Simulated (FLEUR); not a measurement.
# Al3V: which magnetic order is lowest, part 2 of 3

Wanted: the moments of Al3V and the energy of each order that was tried.

FLEUR MaX-R8.1; PBE; all-electron FLAPW, Dirac cores, scalar-relativistic bands. The settings are cheaper than careful work needs.

So far. Step 2 (Order 1, typed as ferro +): After 32 cycles the largest moment stands at 1.07 μB.

## (3) Order 2, typed as antiferro q=(0,1/2,1/2) +-

Reversing part of the moments tests the sign of the couplings between them.

This order needs a doubled cell of 8 atoms. The mesh is halved along the doubled vector, so that both cells sample the same points. The k list default-1 (kpts.xml, not shown) is a Γ-centred 8×4×8 mesh.

File inp.xml:

```
<?xml version="1.0" encoding="UTF-8" standalone="no"?>
<fleurInput fleurInputVersion="0.39">
   <comment>
      Al3V
   </comment>
   <calculationSetup>
      <cutoffs Kmax="2.52" Gmax="7.6" GmaxXC="7.6" numbands="0"/>
      <scfLoop itmax="90" minDistance="0.00002" maxIterBroyd="15" imix="Anderson" alpha="0.05" precondParam="0.0" spinf="2.0" sdNocoIR="T"/>
      <coreElectrons ctail="T" frcor="F" kcrel="0" coretail_lmax="0"/>
      <xcFunctional name="pbe" relativisticCorrections="F"/>
      <magnetism jspins="2"/>
      <soc l_soc="F" theta="0.0" phi="0.0" spav="F"/>
      <expertModes spex="0" secvar="F"/>
      <geometryOptimization l_f="F" forcealpha="1.0" forcemix="BFGS" epsdisp="0.00001" epsforce="0.00001"/>
      <ldaU l_linMix="F" mixParam="0.05" spinf="1.0"/>
   </calculationSetup>
   <cell>
      <bzIntegration valenceElectrons="44.0" mode="hist" fermiSmearingEnergy="0.00293995">
         <kPointListSelection listName="default-1"/>
         <xi:include xmlns:xi="http://www.w3.org/2001/XInclude" href="kpts.xml"> </xi:include>
      </bzIntegration>
      <xi:include xmlns:xi="http://www.w3.org/2001/XInclude" href="sym.xml"> </xi:include>
      <bulkLattice scale="1.0">
         <bravaisMatrix>
            <row-1>    7.3800457001588589     0.0000000000000000     0.0000000000000000</row-1>
            <row-2>    0.0000000000000000    14.7600914003177177     0.0000000000000000</row-2>
            <row-3>    0.0000000000000000     7.3800457001588589     7.3800457001588589</row-3>
         </bravaisMatrix>
      </bulkLattice>
   </cell>
   <atomSpecies>
      <species name="Aluminum (Al)" element="Al" atomicNumber="13">
         <mtSphere radius="2.54" gridPoints="839" logIncrement="0.014"/>
         <atomicCutoffs lmax="10" lnonsphr="8"/>
         <electronConfig flipSpins="F">
            <coreConfig>(1s1/2) (2s1/2) (2p1/2) (2p3/2)</coreConfig>
            <valenceConfig>(3s1/2) (3p1/2) (3p3/2)</valenceConfig>
            <stateOccupation state="(3p1/2)" spinUp="0.166667" spinDown="0.166667"/>
            <stateOccupation state="(3p3/2)" spinUp="0.333333" spinDown="0.333333"/>
         </electronConfig>
         <energyParameters s="3" p="3" d="3" f="4"/>
      </species>
      <species name="Vanadium (1.501" element="V" atomicNumber="23">
         <mtSphere radius="2.54" gridPoints="839" logIncrement="0.014"/>
         <atomicCutoffs lmax="10" lnonsphr="8"/>
         <electronConfig flipSpins="F">
            <coreConfig>(1s1/2) (2s1/2) (2p1/2) (2p3/2)</coreConfig>
            <valenceConfig>(3s1/2) (3p1/2) (3p3/2) (4s1/2) (3d3/2) (3d5/2)</valenceConfig>
            <stateOccupation state="(3d3/2)" spinUp="0.6" spinDown="0.6"/>
            <stateOccupation state="(3d5/2)" spinUp="1.6505" spinDown="0.1495"/>
         </electronConfig>
         <energyParameters s="4" p="4" d="3" f="4"/>
         <lo type="SCLO" l="0" n="3" eDeriv="0"/>
         <lo type="SCLO" l="1" n="3" eDeriv="0"/>
      </species>
      <species name="Vanadium (-1.501" element="V" atomicNumber="23">
         <mtSphere radius="2.54" gridPoints="839" logIncrement="0.014"/>
         <atomicCutoffs lmax="10" lnonsphr="8"/>
         <electronConfig flipSpins="F">
            <coreConfig>(1s1/2) (2s1/2) (2p1/2) (2p3/2)</coreConfig>
            <valenceConfig>(3s1/2) (3p1/2) (3p3/2) (4s1/2) (3d3/2) (3d5/2)</valenceConfig>
            <stateOccupation state="(3d3/2)" spinUp="0.6" spinDown="0.6"/>
            <stateOccupation state="(3d5/2)" spinUp="0.1495" spinDown="1.6505"/>
         </electronConfig>
         <energyParameters s="4" p="4" d="3" f="4"/>
         <lo type="SCLO" l="0" n="3" eDeriv="0"/>
         <lo type="SCLO" l="1" n="3" eDeriv="0"/>
      </species>
   </atomSpecies>
   <atomGroups>
      <atomGroup species="Aluminum (Al)">
         <relPos label="                   1">1.000/2.000 1.000/4.000 .0000000000</relPos>
         <relPos label="                   2">1.000/2.000 -1.000/4.000 .0000000000</relPos>
         <force calculate="T" relaxXYZ="TTT"/>
      </atomGroup>
      <atomGroup species="Aluminum (Al)">
         <relPos label="                   3">1.000/2.000 -1.000/4.000 1.000/2.000</relPos>
         <relPos label="                   4">1.000/2.000 1.000/4.000 1.000/2.000</relPos>
         <force calculate="T" relaxXYZ="TTT"/>
      </atomGroup>
      <atomGroup species="Aluminum (Al)">
         <relPos label="                   5">.0000000000 .0000000000 1.000/2.000</relPos>
         <relPos label="                   6">.0000000000 1.000/2.000 1.000/2.000</relPos>
         <force calculate="T" relaxXYZ="TTT"/>
      </atomGroup>
      <atomGroup species="Vanadium (1.501">
         <relPos label="                   7">.0000000000 .0000000000 .0000000000</relPos>
         <force calculate="T" relaxXYZ="TTT"/>
      </atomGroup>
      <atomGroup species="Vanadium (-1.501">
         <relPos label="                   8">.0000000000 1.000/2.000 .0000000000</relPos>
         <force calculate="T" relaxXYZ="TTT"/>
      </atomGroup>
   </atomGroups>
   <output dos="F" band="F" slice="F">
      <bandDOS minEnergy="-.5*Htr" maxEnergy="0.5*Htr" sigma="0.015" storeEVData="T"/>
      <plotting iplot="0" polar="F">
         <plot TwoD="T" vec1="  1.0  0.0  0.0" vec2="  0.0  1.0  0.0" vec3="  0.0  0.0  1.0" zero="  0.0  0.0  0.0" file="plot"/>
      </plotting>
      <moessbauerParams electricFieldGradient="F" isomerShift="F" coreHyperfine="F" valenceHyperfine="F"/>
   </output>
</fleurInput>
```

File crystal.txt:

```
Al3V
&input film=F cartesian=F /
3.90535200000  0.00000000000  0.00000000000
0.00000000000  7.81070400000  0.00000000000
0.00000000000  3.90535200000  3.90535200000
1.8897261246
1.0 1.0 1.0

8
13 0.50000000000  0.25000000000  0.00000000000
13 0.50000000000  0.75000000000  0.00000000000
13 0.50000000000  0.75000000000  0.50000000000
13 0.50000000000  0.25000000000  0.50000000000
13 0.00000000000  0.00000000000  0.50000000000
13 0.00000000000  0.50000000000  0.50000000000
23 0.00000000000  0.00000000000  0.00000000000 : 1.501
23 0.00000000000  0.50000000000  0.00000000000 : -1.501

&kpt div1=8 div2=4 div3=8 gamma=T /
```

Command:

```sh
> OMP_NUM_THREADS=1 inpgen -f crystal.txt > inpgen.log  # inp.xml is then edited as shown
> OMP_NUM_THREADS=1 mpirun -n 4 fleur_MPI > fleur.log
```

Log:

```text
[banner, memory and clock lines left out]
Welcome to FLEUR        (www.flapw.de)
      MaX-Release 8.1          (www.max-centre.eu)

 ========== k-point set info ==========
 Selected k-point list: default-1
 k-point list type: mesh
 0 x 0 x 0
 Number of k points: 68

 ------------Calculation Setup---------------------------
 Number of PE/node        :            4
 Number of OMP-threads    :            1
 k-points in parallel     :            4
 pe's per k-point         :            1
 No of k-point loops      :           17
 Eigenvalue solver        :       lapack
 Number of basis functions:          294
 Approximate size of matrices (H+S) per k-point:         0.001 GB
 Iteration:     1   Distance:       5.65601433 me/bohr^3
 Iteration:     2   Distance:       5.38206968 me/bohr^3
 Iteration:     3   Distance:       4.93842945 me/bohr^3
 Iteration:     4   Distance:       1.99371962 me/bohr^3
 Iteration:     5   Distance:       1.44046714 me/bohr^3
 Iteration:     6   Distance:       0.90108104 me/bohr^3
 Iteration:     7   Distance:       0.90198327 me/bohr^3
 Iteration:     8   Distance:       0.76772463 me/bohr^3
 Iteration:     9   Distance:       0.77906813 me/bohr^3
 Iteration:    10   Distance:       0.82367560 me/bohr^3
[... 45 iterations left out ...]
 Iteration:    56   Distance:       0.00006242 me/bohr^3
 Iteration:    57   Distance:       0.00005984 me/bohr^3
 Iteration:    58   Distance:       0.00005901 me/bohr^3
 Iteration:    59   Distance:       0.00005677 me/bohr^3
 Iteration:    60   Distance:       0.00005301 me/bohr^3
 Iteration:    61   Distance:       0.00004241 me/bohr^3
 Iteration:    62   Distance:       0.00003556 me/bohr^3
 Iteration:    63   Distance:       0.00003267 me/bohr^3
 Iteration:    64   Distance:       0.00002095 me/bohr^3
 Iteration:    65   Distance:       0.00001784 me/bohr^3

 ********************************************************************
 Run finished successfully
 Stop message:
   all done
 ********************************************************************

--- out.xml (last complete iteration) ---
<iteration numberForCurrentRun="   65" overallNumber="   65">
         [... left out ...]
         <bandgap value="0.0342269672" units="eV"/>
         <sumValenceSingleParticleEnergies value="-17.1296049351" units="Htr"/>
         <FermiEnergy value="0.3028066806" units="Htr"/>
         <valenceDensity>
            <mtCharges spin="1">
               <mtCharge atomType="1" total="1.0366035" s="0.4026244" p="0.5202111" d="0.1016193" f="0.0100170"/>
               <mtCharge atomType="2" total="1.0366037" s="0.4026243" p="0.5202112" d="0.1016193" f="0.0100170"/>
               <mtCharge atomType="3" total="1.0366036" s="0.4026243" p="0.5202111" d="0.1016193" f="0.0100170"/>
               <mtCharge atomType="4" total="5.9851070" s="1.1516251" p="3.1493616" d="1.6747303" f="0.0085672"/>
               <mtCharge atomType="5" total="5.9851338" s="1.1516250" p="3.1493620" d="1.6747567" f="0.0085671"/>
            </mtCharges>
            <mtCharges spin="2">
               <mtCharge atomType="1" total="1.0366036" s="0.4026244" p="0.5202111" d="0.1016192" f="0.0100170"/>
               <mtCharge atomType="2" total="1.0366037" s="0.4026244" p="0.5202112" d="0.1016193" f="0.0100170"/>
               <mtCharge atomType="3" total="1.0366037" s="0.4026243" p="0.5202112" d="0.1016193" f="0.0100170"/>
               <mtCharge atomType="4" total="5.9851316" s="1.1516250" p="3.1493621" d="1.6747545" f="0.0085672"/>
               <mtCharge atomType="5" total="5.9851055" s="1.1516250" p="3.1493615" d="1.6747290" f="0.0085672"/>
            </mtCharges>
            <spinDependentCharge spin="1" total="22.0000019" interstitial="3.8101394" mtSpheres="18.1898625"/>
            <spinDependentCharge spin="2" total="21.9999981" interstitial="3.8101391" mtSpheres="18.1898590"/>
            <totalCharge value="44.0000000001"/>
         </valenceDensity>
         [... left out ...]
         <magneticMomentsInMTSpheres units="muBohr">
            <globalMagMoment atomType="1" vec="0.00000   0.00000   0.00000"/>
            <localMagMoment atomType="1" vec="0.00000   0.00000   0.00000"/>
            <globalMagMoment atomType="2" vec="0.00000   0.00000   0.00000"/>
            <localMagMoment atomType="2" vec="0.00000   0.00000   0.00000"/>
            <globalMagMoment atomType="3" vec="0.00000   0.00000   0.00000"/>
            <localMagMoment atomType="3" vec="0.00000   0.00000   0.00000"/>
            <globalMagMoment atomType="4" vec="0.00000   0.00000  -0.00002"/>
            <localMagMoment atomType="4" vec="0.00000   0.00000  -0.00002"/>
            <globalMagMoment atomType="5" vec="0.00000   0.00000   0.00003"/>
            <localMagMoment atomType="5" vec="0.00000   0.00000   0.00003"/>
         </magneticMomentsInMTSpheres>
         [... left out ...]
         <totalEnergy value="    -3355.5589773025" units="Htr">
            <sumOfEigenvalues value="    -1883.1563164024">
               <coreElectrons value="-1866.0267114673"/>
               <valenceElectrons value="-17.1296049351"/>
            </sumOfEigenvalues>
            <densityCoulombPotentialIntegral value="-4999.6069796577"/>
            <densityEffectivePotentialIntegral value="-5261.9056102078"/>
            <chargeDenXCDenIntegral value="-202.8217124586"/>
            <FockExchangeEnergyValence value="0.0000000000"/>
            <FockExchangeEnergyCore value="0.0000000000"/>
         [... left out ...]
            <tkbTimesEntropy value="0.0052115458"/>
            <freeEnergy value="-3355.5641888483"/>
            <extrapolationTo0K value="-3355.5615830754"/>
         </totalEnergy>
         <densityConvergence units="me/bohr^3">
            <chargeDensity spin="1" distance="0.0000088874"/>
            <chargeDensity spin="2" distance="0.0000146092"/>
            <overallChargeDensity distance="0.0000163306"/>
            <spinDensity distance="0.0000178364"/>
         </densityConvergence>
      </iteration>
```

Elapsed: 3.5 min, on 4 MPI ranks of Arm Neoverse V1, shared host; peak memory 0.49 GiB.

The spin moment in the muffin-tin sphere vanishes on all atoms.

Numbers from this step:

* free energy: -91309.5532 eV
* program's band gap on this mesh (in a metal only a level spacing): 0.03423 eV
* final state: non-magnetic

It lies 9.07 meV a seeded atom under the first start.

## (4) Run 3 (antiferro q=(1/2,1/2,1/2) +-)

Another pattern of signs weighs the neighbour shells otherwise.

This order needs a doubled cell of 8 atoms. The mesh is halved along the doubled vector, so that both cells sample the same points. The k list default-1 (kpts.xml, not shown) is a Γ-centred 4×8×8 mesh.

Changes to inp.xml since step 3:

```diff
@@ -24,5 +24,5 @@
          <bravaisMatrix>
-            <row-1>    7.3800457001588589     0.0000000000000000     0.0000000000000000</row-1>
-            <row-2>    0.0000000000000000    14.7600914003177177     0.0000000000000000</row-2>
-            <row-3>    0.0000000000000000     7.3800457001588589     7.3800457001588589</row-3>
+            <row-1>   14.7600914003177177     0.0000000000000000     0.0000000000000000</row-1>
+            <row-2>    7.3800457001588589     7.3800457001588589     0.0000000000000000</row-2>
+            <row-3>    7.3800457001588589     0.0000000000000000     7.3800457001588589</row-3>
          </bravaisMatrix>
@@ -71,4 +71,6 @@
       <atomGroup species="Aluminum (Al)">
-         <relPos label="                   1">1.000/2.000 1.000/4.000 .0000000000</relPos>
-         <relPos label="                   2">1.000/2.000 -1.000/4.000 .0000000000</relPos>
+         <relPos label="                   1">.0000000000 1.000/2.000 .0000000000</relPos>
+         <relPos label="                   2">1.000/2.000 1.000/2.000 .0000000000</relPos>
+         <relPos label="                   3">.0000000000 .0000000000 1.000/2.000</relPos>
+         <relPos label="                   4">1.000/2.000 .0000000000 1.000/2.000</relPos>
          <force calculate="T" relaxXYZ="TTT"/>
@@ -76,8 +78,3 @@
       <atomGroup species="Aluminum (Al)">
-         <relPos label="                   3">1.000/2.000 -1.000/4.000 1.000/2.000</relPos>
-         <relPos label="                   4">1.000/2.000 1.000/4.000 1.000/2.000</relPos>
-         <force calculate="T" relaxXYZ="TTT"/>
-      </atomGroup>
-      <atomGroup species="Aluminum (Al)">
-         <relPos label="                   5">.0000000000 .0000000000 1.000/2.000</relPos>
+         <relPos label="                   5">1.000/2.000 1.000/2.000 1.000/2.000</relPos>
          <relPos label="                   6">.0000000000 1.000/2.000 1.000/2.000</relPos>
@@ -90,3 +87,3 @@
       <atomGroup species="Vanadium (-1.501">
-         <relPos label="                   8">.0000000000 1.000/2.000 .0000000000</relPos>
+         <relPos label="                   8">1.000/2.000 .0000000000 .0000000000</relPos>
          <force calculate="T" relaxXYZ="TTT"/>
```

File crystal.txt:

```
Al3V
&input film=F cartesian=F /
7.81070400000  0.00000000000  0.00000000000
3.90535200000  3.90535200000  0.00000000000
3.90535200000  0.00000000000  3.90535200000
1.8897261246
1.0 1.0 1.0

8
13 0.00000000000  0.50000000000  0.00000000000
13 0.50000000000  0.50000000000  0.00000000000
13 0.00000000000  0.00000000000  0.50000000000
13 0.50000000000  0.00000000000  0.50000000000
13 0.50000000000  0.50000000000  0.50000000000
13 0.00000000000  0.50000000000  0.50000000000
23 0.00000000000  0.00000000000  0.00000000000 : 1.501
23 0.50000000000  0.00000000000  0.00000000000 : -1.501

&kpt div1=4 div2=8 div3=8 gamma=T /
```

Log:

```text
[banner, memory and clock lines left out]
Welcome to FLEUR        (www.flapw.de)
      MaX-Release 8.1          (www.max-centre.eu)

 ========== k-point set info ==========
 Selected k-point list: default-1
 k-point list type: mesh
 0 x 0 x 0
 Number of k points: 40

 [... set-up left out ...]
 Iteration:     1   Distance:       5.94707814 me/bohr^3
 Iteration:     2   Distance:       5.66914135 me/bohr^3
 Iteration:     3   Distance:       4.94241595 me/bohr^3
 Iteration:     4   Distance:       1.91746736 me/bohr^3
 Iteration:     5   Distance:       1.52415071 me/bohr^3
[...]
<sumOfEigenvalues value="    -1883.0467145976">
               <coreElectrons value="-1865.9570764824"/>
               <valenceElectrons value="-17.0896381153"/>
            </sumOfEigenvalues>
         [... left out ...]
            <freeEnergy value="-3355.5644007232"/>
            <extrapolationTo0K value="-3355.5616854429"/>
         </totalEnergy>
         <densityConvergence units="me/bohr^3">
            <chargeDensity spin="1" distance="0.0000085747"/>
            <chargeDensity spin="2" distance="0.0000086624"/>
            <overallChargeDensity distance="0.0000101636"/>
            <spinDensity distance="0.0000139222"/>
         </densityConvergence>
      </iteration>
```

Run time: 82 s. Hardware: 4 MPI ranks; peak memory 0.43 GiB; 5.5 min of CPU time.

Spin moment in the muffin-tin sphere by atom:

```
atom  spin moment in the muffin-tin sphere (μB)
 Al1                                      0.000
 Al2                                      0.000
 Al3                                      0.000
 Al4                                      0.000
 Al5                                      0.000
 Al6                                      0.000
  V7                                      0.766
  V8                                     -0.766
```

This step gave:

- free energy: -91309.5590 eV
- program's band gap on this mesh (in a metal only a level spacing): 0.02516 eV
- magnetization: 0 μB
- final state: antiferromagnetic

It lies 12.0 meV a seeded atom under the first start, and its largest moment is 0.766 μB against 1.07 μB.

(Continued in part 3 of 3.)

[Logs and program files are shortened in this print: banners, set-up blocks, solver, clock and traceback lines can be left out without a mark of their own.]

[Logs are printed without paths, hosts, clocks, repeated set-up lines and the standing remarks that a program may print on its own settings, such as how far it seeks lower states.]

[Hosts, paths, dates, database ids (printed as entryN), source tags and the programs' standing remarks are cut or masked in the printed files.]

[Where a cell is said to come from a database of computed structures, the database is the Materials Project.]
